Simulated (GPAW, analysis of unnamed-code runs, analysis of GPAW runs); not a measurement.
## Charge-transition level of Mn on a Ga site in GaAs (PBE) (GPAW)

Subject: Mn on a Ga site in GaAs. Wanted: its charge-transition level, in one set-up (PBE, plane waves 150 eV, 32-site cell, PBE lattice, k: the single point 1/4 1/4 1/4 then 2x2x2 shifted, dielectric constants 10.9 and 12.9 (handbook)). The model is a cell of 32 host atoms with 1 Ga taken out and 1 Mn put in. The level is the Fermi energy at which two charge states have equal formation energy, after a correction for the images of the charge.

Measured beforehand: (0/-1) level above the valence-band top, printed as 110 meV: 0.11 eV, by optical absorption (“Ellipsometric study of the Electronic Structure of GaMnAs and LT-GaAs”, 2004, arxiv:cond-mat/0404304). The calculation is set beside it at the end.

Calculated with GPAW 26.7.0; GPAW plane-wave PAW DFT, PBE; relaxation of all atoms of a defect supercell.

Report form: the programs' logs are mostly left out.

## Step 1: The structure

The cell holds 32 atoms: 15 Ga, 1 Mn and 16 As. Its edges and angles: a = 9.984 Å, b = 9.984 Å, c = 9.984 Å, α = 109.5°, β = 109.5°, γ = 109.5°. It derives from GaAs (space group F-43m). Nearest the centre at fractional (0.250, 0.500, 0.250): Mn7 at 0.05 Å, As19 at 2.48 Å, As28 at 2.49 Å, As22 at 2.50 Å, As23 at 2.53 Å, Ga14 at 4.03 Å, Ga16 at 4.04 Å, Ga8 at 4.04 Å.

The host's primitive cell comes from a first run (GPAW plane-wave PAW DFT, PBE; relaxation of cell and atoms of a defect-free cell): vectors of 4.076, 4.076 and 4.076 Å. That is 23.94 Å³ an atom, 6.0 % over the diffraction cell's volume. The supercell is built on it.

## Step 2: Relaxation, charge 0

Every later number rests on the structure around the defect, so the atoms are relaxed at the host's lattice first.

Input file run.py:

```python
import numpy as np
from ase.io import read, write
from ase.parallel import parprint, world
from gpaw import GPAW, PW
from ase.optimize import BFGS

atoms = read('POSCAR')
magmoms = np.zeros(len(atoms))
magmoms[[6]] = 4 / 1
atoms.set_initial_magnetic_moments(magmoms)
calc = GPAW(mode=PW(150),
            xc='PBE',
            kpts=[[0.25, 0.25, 0.25]],
            occupations={'name': 'fermi-dirac', 'width': 0.01, 'fixmagmom': True},
            nbands=80,
            convergence={'density': 1e-05, 'forces': 0.001},
            maxiter=150,
            symmetry='off',
            txt='gpaw.txt')
atoms.calc = calc
opt = BFGS(atoms, trajectory='relax.traj', logfile='-')
done = opt.run(fmax=0.02, steps=80)
parprint('Converged:', done)
energy = atoms.get_potential_energy()
forces = atoms.get_forces()
parprint(f'Energy: {energy:.6f} eV, largest force {np.linalg.norm(forces, axis=1).max():.4f} eV/A')
calc.write('gs.gpw')
write('final.xyz', atoms)
parprint('Moments:', atoms.get_magnetic_moments().round(3))
for s in range(calc.get_number_of_spins()):
    parprint('Levels (eV), spin', s, calc.get_eigenvalues(kpt=0, spin=s)[-16:].round(3))
```

Input file POSCAR:

```
Ga Mn Ga As
 1.0000000000000000
    -5.7641435116698663    5.7641435116698521   -5.7641435116698503
     5.7641435116698725    5.7641435116698574    5.7641435116698645
     5.7641435116698778   -5.7641435116698574   -5.7641435116698645
 Ga  Mn  Ga  As 
   6   1   9  16
Direct
 -0.0046180326455832 -0.0054174237052465 -0.0048535113724847
  0.0052306112579160  0.2518861415327213  0.7498485401150330
 -0.0045647229068451  0.4947191284898035  0.4985064485445705
  0.0058087137278268  0.7544841674934545  0.2528237894172962
  0.2465457138064260 -0.0059599495325790  0.7457661978024940
  0.2552984549454111  0.2542028112159362  0.5011128106612309
  0.2500206915913861  0.4951206749401171  0.2503371430763113
  0.2514548443546738  0.7513959420677537  0.0057744658194996
  0.4991517250530769 -0.0038884665988314  0.5021538423702891
  0.5005282265122637  0.2470572562435385  0.2531642870307477
  0.5060002724660393  0.5026615982540578  0.0018987575549903
  0.5027278309277144  0.7559697588131272  0.7517749911598897
  0.7460098330325868 -0.0033511927449466  0.2511350954305585
  0.7551588499532602  0.2497979771775763  0.0023319195400428
  0.7535250031170366  0.4994996274804716  0.7545076161635990
  0.7450158742269638  0.7449602756883275  0.4983172824614638
 -0.0024120636761479 -0.0060184704746474  0.7479748537685701
  0.0006937751140728  0.2555013544269111  0.5009955145972443
  0.0013480095092580  0.5020735664597592  0.2464364105872445
 -0.0032494672858280  0.7448931872214847 -0.0054806498816992
  0.2543583745456532  0.0048614683855734  0.5055273390075864
  0.2491377312774860  0.2472162022982038  0.2443500580073141
  0.2539906021558048  0.5014719660151773 -0.0019502441973272
  0.2472671039305926  0.7531343068366548  0.7486860267438321
  0.4949679813752932 -0.0044523213112777  0.2490448468886466
  0.5014924400116860  0.2456964940501966 -0.0019013398968148
  0.5043777239540880  0.4991853761343307  0.7491173523141939
  0.4962302595650551  0.7497597049868657  0.5022969388164622
  0.7533053578590572  0.0016418421366187  0.0058677814138724
  0.7473302689554956  0.2499233105578474  0.7534345254562740
  0.7463545089833882  0.5023693808404535  0.5003493842239862
  0.7500711803702287  0.7497301284980157  0.2549332631707743
```

Command:

```console
> OMP_NUM_THREADS=1 mpirun -n 4 gpaw python run.py > stdout
```

Elapsed: 3.5 min, on 4 MPI ranks of Arm Neoverse V2, shared host; peak memory 0.94 GiB; 14 min of CPU time.

The run converged, but on settings that a careful run would not use, so its numbers are not the defect's.

## Step 3: Single point, charge 0

The relaxed structure is kept, and the final numbers are taken at the final level and k-points.

This step: GPAW plane-wave PAW DFT, PBE; single point of a defect supercell.

Input file run.py:

```python
import numpy as np
from ase.io import read, write
from ase.parallel import parprint, world
from gpaw import GPAW, PW

atoms = read('POSCAR')
magmoms = np.zeros(len(atoms))
magmoms[[6]] = 4 / 1
atoms.set_initial_magnetic_moments(magmoms)
calc = GPAW(mode=PW(150),
            xc='PBE',
            kpts={'size': (2, 2, 2), 'gamma': False},
            occupations={'name': 'fermi-dirac', 'width': 0.01, 'fixmagmom': True},
            nbands=80,
            convergence={'density': 1e-05, 'bands': 77},
            maxiter=150,
            symmetry={'point_group': False},
            txt='gpaw.txt')
atoms.calc = calc
energy = atoms.get_potential_energy()
forces = atoms.get_forces()
parprint(f'Energy: {energy:.6f} eV, largest force {np.linalg.norm(forces, axis=1).max():.4f} eV/A')
calc.write('gs.gpw')
write('final.xyz', atoms)
parprint('Moments:', atoms.get_magnetic_moments().round(3))
for s in range(calc.get_number_of_spins()):
    parprint('Levels (eV), spin', s, calc.get_eigenvalues(kpt=0, spin=s)[-16:].round(3))
field = calc.get_electrostatic_potential()
if world.rank == 0:
    np.save('potential.npy', field)
field = calc.get_pseudo_density()
if world.rank == 0:
    np.save('density.npy', field)
field = calc.get_pseudo_density(spin=0) - calc.get_pseudo_density(spin=1)
if world.rank == 0:
    np.save('spin.npy', field)
```

Input file POSCAR:

```
Ga Mn Ga As
 1.0000000000000000
    -5.7641435116698663    5.7641435116698521   -5.7641435116698503
     5.7641435116698725    5.7641435116698574    5.7641435116698645
     5.7641435116698778   -5.7641435116698574   -5.7641435116698645
 Ga  Mn  Ga  As 
   6   1   9  16
Direct
  0.0038560837277906  0.0020864019044030  0.0019995494519985
 -0.0017416464353595  0.2471933847787237  0.7435478291480587
  0.0020693082980763  0.5021678284275476  0.4997884081420827
[... 3 atom lines left out ...]
  0.2504839577774027  0.4998227055185450  0.2508431377658613
  0.2482792217269784  0.7457838976938732  0.0000781659927597
  0.4987173036514519 -0.0033509817999667  0.5009616960705171
[... 1 atom line left out ...]
  0.4966919047389572  0.4970928437501592 -0.0004987193664034
[... 2 atom lines left out ...]
  0.7532996847162300  0.2530629393676258  0.0018924337983468
[... 1 atom line left out ...]
  0.7472227584688033  0.7475495251421476  0.5008330698490325
[... 2 atom lines left out ...]
  0.0029957720457584  0.5065504595936275  0.2510318769944727
[... 2 atom lines left out ...]
  0.2573133123762779  0.2520974828364448  0.2504150785069264
  0.2433498154860554  0.4922223395819055 -0.0038798175227114
[... 4 atom lines left out ...]
  0.4979052202967397  0.7472056405743903  0.5050296221990953
[... 3 atom lines left out ...]
  0.7453881866926858  0.7489966056985417  0.2503399702104170
```

Run time: 45 s. Hardware: 4 MPI ranks; peak memory 0.96 GiB.

The run converged, but on settings that a careful run would not use, so its numbers are not the defect's.

## Step 4: Relaxation, charge −1

Input file run.py:

```python
import numpy as np
from ase.io import read, write
from ase.parallel import parprint, world
from gpaw import GPAW, PW
from ase.optimize import BFGS

atoms = read('POSCAR')
magmoms = np.zeros(len(atoms))
magmoms[[6]] = 5 / 1
atoms.set_initial_magnetic_moments(magmoms)
calc = GPAW(mode=PW(150),
            xc='PBE',
            kpts=[[0.25, 0.25, 0.25]],
            charge=-1,
            occupations={'name': 'fermi-dirac', 'width': 0.01, 'fixmagmom': True},
            nbands=81,
            convergence={'density': 1e-05, 'forces': 0.001},
            maxiter=150,
            symmetry='off',
            txt='gpaw.txt')
atoms.calc = calc
opt = BFGS(atoms, trajectory='relax.traj', logfile='-')
done = opt.run(fmax=0.02, steps=80)
parprint('Converged:', done)
energy = atoms.get_potential_energy()
forces = atoms.get_forces()
parprint(f'Energy: {energy:.6f} eV, largest force {np.linalg.norm(forces, axis=1).max():.4f} eV/A')
calc.write('gs.gpw')
write('final.xyz', atoms)
parprint('Moments:', atoms.get_magnetic_moments().round(3))
for s in range(calc.get_number_of_spins()):
    parprint('Levels (eV), spin', s, calc.get_eigenvalues(kpt=0, spin=s)[-16:].round(3))
```

Input file POSCAR:

```
Ga Mn Ga As
 1.0000000000000000
    -5.7641435116698663    5.7641435116698521   -5.7641435116698503
     5.7641435116698725    5.7641435116698574    5.7641435116698645
     5.7641435116698778   -5.7641435116698574   -5.7641435116698645
 Ga  Mn  Ga  As 
   6   1   9  16
Direct
 -0.0046180326455832 -0.0054174237052465 -0.0048535113724847
  0.0052306112579160  0.2518861415327213  0.7498485401150330
[... 1 atom line left out ...]
  0.0058087137278268  0.7544841674934545  0.2528237894172962
[... 1 atom line left out ...]
  0.2552984549454111  0.2542028112159362  0.5011128106612309
  0.2500206915913861  0.4951206749401171  0.2503371430763113
  0.2514548443546738  0.7513959420677537  0.0057744658194996
  0.4991517250530769 -0.0038884665988314  0.5021538423702891
[... 4 atom lines left out ...]
  0.7551588499532602  0.2497979771775763  0.0023319195400428
[... 1 atom line left out ...]
  0.7450158742269638  0.7449602756883275  0.4983172824614638
[... 2 atom lines left out ...]
  0.0013480095092580  0.5020735664597592  0.2464364105872445
[... 2 atom lines left out ...]
  0.2491377312774860  0.2472162022982038  0.2443500580073141
  0.2539906021558048  0.5014719660151773 -0.0019502441973272
[... 4 atom lines left out ...]
  0.4962302595650551  0.7497597049868657  0.5022969388164622
[... 3 atom lines left out ...]
  0.7500711803702287  0.7497301284980157  0.2549332631707743
```

Run time: 2.6 min. Hardware: 4 MPI ranks; peak memory 0.99 GiB.

The run converged, but on settings that a careful run would not use, so its numbers are not the defect's.

## Step 5: Single point, charge −1

This step: GPAW plane-wave PAW DFT, PBE; single point of a defect supercell.

Input file run.py:

```python
import numpy as np
from ase.io import read, write
from ase.parallel import parprint, world
from gpaw import GPAW, PW

atoms = read('POSCAR')
magmoms = np.zeros(len(atoms))
magmoms[[6]] = 5 / 1
atoms.set_initial_magnetic_moments(magmoms)
calc = GPAW(mode=PW(150),
            xc='PBE',
            kpts={'size': (2, 2, 2), 'gamma': False},
            charge=-1,
            occupations={'name': 'fermi-dirac', 'width': 0.01, 'fixmagmom': True},
            nbands=81,
            convergence={'density': 1e-05, 'bands': 78},
            maxiter=150,
            symmetry={'point_group': False},
            txt='gpaw.txt')
atoms.calc = calc
energy = atoms.get_potential_energy()
forces = atoms.get_forces()
parprint(f'Energy: {energy:.6f} eV, largest force {np.linalg.norm(forces, axis=1).max():.4f} eV/A')
calc.write('gs.gpw')
write('final.xyz', atoms)
parprint('Moments:', atoms.get_magnetic_moments().round(3))
for s in range(calc.get_number_of_spins()):
    parprint('Levels (eV), spin', s, calc.get_eigenvalues(kpt=0, spin=s)[-16:].round(3))
field = calc.get_electrostatic_potential()
if world.rank == 0:
    np.save('potential.npy', field)
field = calc.get_pseudo_density()
if world.rank == 0:
    np.save('density.npy', field)
field = calc.get_pseudo_density(spin=0) - calc.get_pseudo_density(spin=1)
if world.rank == 0:
    np.save('spin.npy', field)
```

Input file POSCAR:

```
Ga Mn Ga As
 1.0000000000000000
    -5.7641435116698663    5.7641435116698521   -5.7641435116698503
     5.7641435116698725    5.7641435116698574    5.7641435116698645
     5.7641435116698778   -5.7641435116698574   -5.7641435116698645
 Ga  Mn  Ga  As 
   6   1   9  16
Direct
  0.0031009524596000 -0.0015260411164627  0.0033953726100637
  0.0037571262679624  0.2525238800965092  0.7499198729609234
 -0.0033269036347161  0.4998587698530945  0.4973732730969861
 -0.0030530329379152  0.7467253150942222  0.2507792592383302
[... 2 atom lines left out ...]
  0.2502188689577182  0.4992031598752468  0.2501150469416991
  0.2504317314580214  0.7461801881393443 -0.0028560513746182
  0.5037979361757307 -0.0002132797348839  0.5043405970226826
[... 4 atom lines left out ...]
  0.7504474092711939  0.2528886307304509  0.0039080524199995
[... 1 atom line left out ...]
  0.7499265677977082  0.7524665036911062  0.5039164793727574
[... 2 atom lines left out ...]
 -0.0011215621170625  0.5000014779585288  0.2506736667944975
[... 2 atom lines left out ...]
  0.2500647237671619  0.2473312005701588  0.2498513989258365
  0.2506266745571523  0.4992605057756972 -0.0015350650069843
[... 4 atom lines left out ...]
  0.5014592582832205  0.7510112432550990  0.5023443325340023
[... 3 atom lines left out ...]
  0.7479435394472069  0.7492834297508320  0.2506767774040736
```

It took 53 s on 4 MPI ranks; peak memory 1.1 GiB; 3.5 min of CPU time.

The run converged, but on settings that a careful run would not use, so its numbers are not the defect's.

## Step 6: Charge-transition levels

Analysis of the runs above: levels from GPAW plane-wave PAW DFT, PBE energies with an image-charge correction aligned at atomic sites (own code after Kumagai and Oba).

The run converged, but on settings that a careful run would not use, so its numbers are not the defect's.

## Step 7: Outcome

This set-up is not sound: a cutoff far under the setups' need. For the record: (0/-1) level above the valence-band top: computed 0.11 eV, measured 0.11 eV; equal to the digits shown.

[Logs are printed without paths, hosts, clocks, repeated set-up lines and the standing remarks that a program may print on its own settings, such as how far it seeks lower states.]

[Hosts, paths, dates, database ids (printed as entryN), source tags and the programs' standing remarks are cut or masked in the printed files.]

[For some hosts the program warned that the k-mesh of the response run may be too coarse for force constants and the static dielectric constant; such warnings are not shown here.]
